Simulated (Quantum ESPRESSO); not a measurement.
## BaO (Fm-3m): phonons by level of theory

Aim: how far do the phonons of BaO (Fm-3m) hang on the functional and the potentials?

Program: Quantum ESPRESSO 7.5. Level of theory: DFT LDA, scalar-relativistic, plane waves, PseudoDojo norm-conserving pseudopotentials. Results are calculated unless marked as measured.

The database entry behind the starting cell differs from later determinations by our own check (0.1 to 0.3 % short, probably kX units), so it need not match the best structure at ambient conditions.

### 1. The structure

Symmetry: Fm-3m, No. 225, cubic system. The conventional cell has a = 5.523 Å, b = 5.523 Å, c = 5.523 Å, α = 90.00°, β = 90.00°, γ = 90.00°. Nearest to Ba lie 6 O at 2.76 Å. Nearest to O lie 6 Ba at 2.76 Å. Farther neighbours and most contacts between anions are not listed.

### 2. A first look

A cheap run with smearing and empty bands tells whether the crystal has a gap, which decides between fixed occupations and smearing later on.

File probe.in:

```
 &control
    calculation='scf',
    prefix='x',
    outdir='./tmp',
    pseudo_dir='./pseudo',
    tprnfor=.true.,
    tstress=.true.,
    verbosity='high',
 /
 &system
    ibrav=0,
    nat=2,
    ntyp=2,
    ecutwfc=84.0,
    occupations='smearing',
    smearing='gaussian',
    degauss=0.01,
 /
 &electrons
    conv_thr=1.0d-07,
    mixing_beta=0.7,
    electron_maxstep=100,
 /
ATOMIC_SPECIES
 Ba    137.3270  Ba.upf
 O      15.9990  O.upf
CELL_PARAMETERS angstrom
     0.000000000    2.761500000    2.761500000
     2.761500000    0.000000000    2.761500000
     2.761500000    2.761500000    0.000000000
ATOMIC_POSITIONS crystal
 Ba     0.000000000   0.000000000   0.000000000
 O      0.500000000   0.500000000   0.500000000
K_POINTS automatic
 6 6 6 0 0 0
```

Started as:

```bash
$ OMP_NUM_THREADS=1 mpirun -n 4 pw.x -nk 4 -in probe.in > probe.out
```

Then come: relaxing the cell and atoms; ground state; zone-centre response; modes with the sum rule; the LO-TO splitting (1 0 0); relaxing the cell and atoms, PBE, PseudoDojo NC; self-consistent run for the response, PBE, PseudoDojo NC; zone-centre response, PBE, PseudoDojo NC; zone-centre analysis, PBE, PseudoDojo NC; A frozen mode, PBE, PseudoDojo NC; the LO-TO splitting (0 0 1); relaxing the cell and atoms, PBEsol, PseudoDojo NC; ground state, PBEsol, PseudoDojo NC; zone-centre response, PBEsol, PseudoDojo NC; modes with the sum rule, PBEsol, PseudoDojo NC; check by a frozen phonon, PBEsol, PseudoDojo NC; the ladder. Settings of the main run: cutoff 84 Ry, 8×8×8 k-mesh, fixed occupations, response threshold 1.00e-18, field response on, q point (0, 0, 0).

**Question.** What will these runs give for the highest mode moved by the LO-TO term?

Counted from their means, the levels span 7.6 % in volume and 17.5 % in the highest listed mode. Levels with a larger cell give a softer mode. At the LDA level the optical modes of BaO (Fm-3m) at the zone centre (no LO-TO term) lie at 98 cm⁻¹. Along the directions run, the highest mode that the macroscopic field moves lies at 403 cm⁻¹.

```
volume per atom                                                                     : 20.3 Å³
gap on the k-mesh                                                                   : 1.70 eV
highest optical zone-centre mode (no LO-TO term)                                    : 97.8 cm⁻¹
highest mode moved by the LO-TO term                                                : 403.2 cm⁻¹
mean high-frequency dielectric constant                                             : 4.33
largest Born charge in size (third of the trace)                                    : 2.80 e
mean static dielectric constant                                                     : 73.7
imaginary optical modes at the zone centre, first level (no q mesh in this session) : none
highest listed optical mode, LDA with PseudoDojo NC                                 : 97.75 cm⁻¹
highest listed optical mode, PBE with PseudoDojo NC                                 : 82.03 cm⁻¹
highest listed optical mode, PBEsol with PseudoDojo NC                              : 89.67 cm⁻¹
```

Lattice motion raises the mean dielectric constant from 4.332 to 73.73. The Born charge of O is -2.797 e against a formal charge of -2: displacements drive charge along the bonds, a mark of mixed ionic and covalent bonding and of large LO-TO splittings. The Lyddane-Sachs-Teller relation holds: (ωLO/ωTO)² is 17.02 and ε₀/ε∞ is 17.02. These are harmonic frequencies at zero temperature: anharmonic shifts and linewidths and thermal expansion are left out. Spin-orbit coupling is left out, which can matter for the heavy elements here. The published file for Ba has no f projectors, which tends to make oxide cells too large.

Measured cost of this study's runs, whether or not they are used above (BaO, 2 atoms), on shared hosts:

| program | run | level | k-mesh | cutoff | hardware | runs | wall time |
| --- | --- | --- | --- | --- | --- | --- | --- |
| Quantum ESPRESSO's pw.x | SCF | LDA | 6×6×6 | 84 Ry | 4 MPI ranks of Intel Xeon at 2.70GHz | 1 | 4.2 s |
| Quantum ESPRESSO's pw.x | cell relaxation | LDA | 8×8×8 | 101 Ry | 4 MPI ranks of Intel Xeon at 2.70GHz | 1 | 63 s |
| Quantum ESPRESSO's pw.x | SCF | LDA | 8×8×8 | 84 Ry | 4 MPI ranks of Intel Xeon at 2.70GHz | 1 | 14 s |
| Quantum ESPRESSO's ph.x | phonons by linear response | LDA | 8×8×8 | 84 Ry | 4 MPI ranks of Intel Xeon at 2.70GHz | 1 | 2.8 min |
| Quantum ESPRESSO's dynmat.x | zone-centre modes, IR and Raman | LDA | 8×8×8 | 84 Ry | 1 thread of Intel Xeon at 2.70GHz | 2 | 0.78 to 0.8 s each |
| Quantum ESPRESSO's pw.x | cell relaxation | PBE | 8×8×8 | 101 Ry | 4 MPI ranks of Intel Xeon at 2.70GHz | 1 | 63 s |
| Quantum ESPRESSO's pw.x | SCF | PBE | 8×8×8 | 84 Ry | 4 MPI ranks of Intel Xeon at 2.70GHz | 2 | 22 to 23 s each |
| Quantum ESPRESSO's ph.x | phonons by linear response | PBE | 8×8×8 | 84 Ry | 4 MPI ranks of Intel Xeon at 2.70GHz | 1 | 2.7 min |
| Quantum ESPRESSO's dynmat.x | zone-centre modes, IR and Raman | PBE | 8×8×8 | 84 Ry | 1 thread of Intel Xeon at 2.70GHz | 2 | 0.69 s each |
| Quantum ESPRESSO's pw.x | cell relaxation | PBEsol | 8×8×8 | 101 Ry | 4 MPI ranks of Intel Xeon at 2.70GHz | 1 | 50 s |
| Quantum ESPRESSO's pw.x | SCF | PBEsol | 8×8×8 | 84 Ry | 4 MPI ranks of Intel Xeon at 2.70GHz | 2 | 9.9 to 17 s each |
| Quantum ESPRESSO's ph.x | phonons by linear response | PBEsol | 8×8×8 | 84 Ry | 4 MPI ranks of Intel Xeon at 2.70GHz | 1 | 2.2 min |
| Quantum ESPRESSO's dynmat.x | zone-centre modes, IR and Raman | PBEsol | 8×8×8 | 84 Ry | 1 thread of Intel Xeon at 2.70GHz | 2 | 0.63 to 0.71 s each |

Each time is that of one step. Some steps read the files of earlier runs, which need not all be listed here.

[Host names and launcher messages were left out of these logs when they were recorded.]

[Logs are printed without paths, hosts, clocks, repeated set-up lines and the standing remarks that a program may print on its own settings, such as how far it seeks lower states.]

[Hosts, paths, dates, database ids (printed as entryN), source tags and the programs' standing remarks are cut or masked in the printed files.]
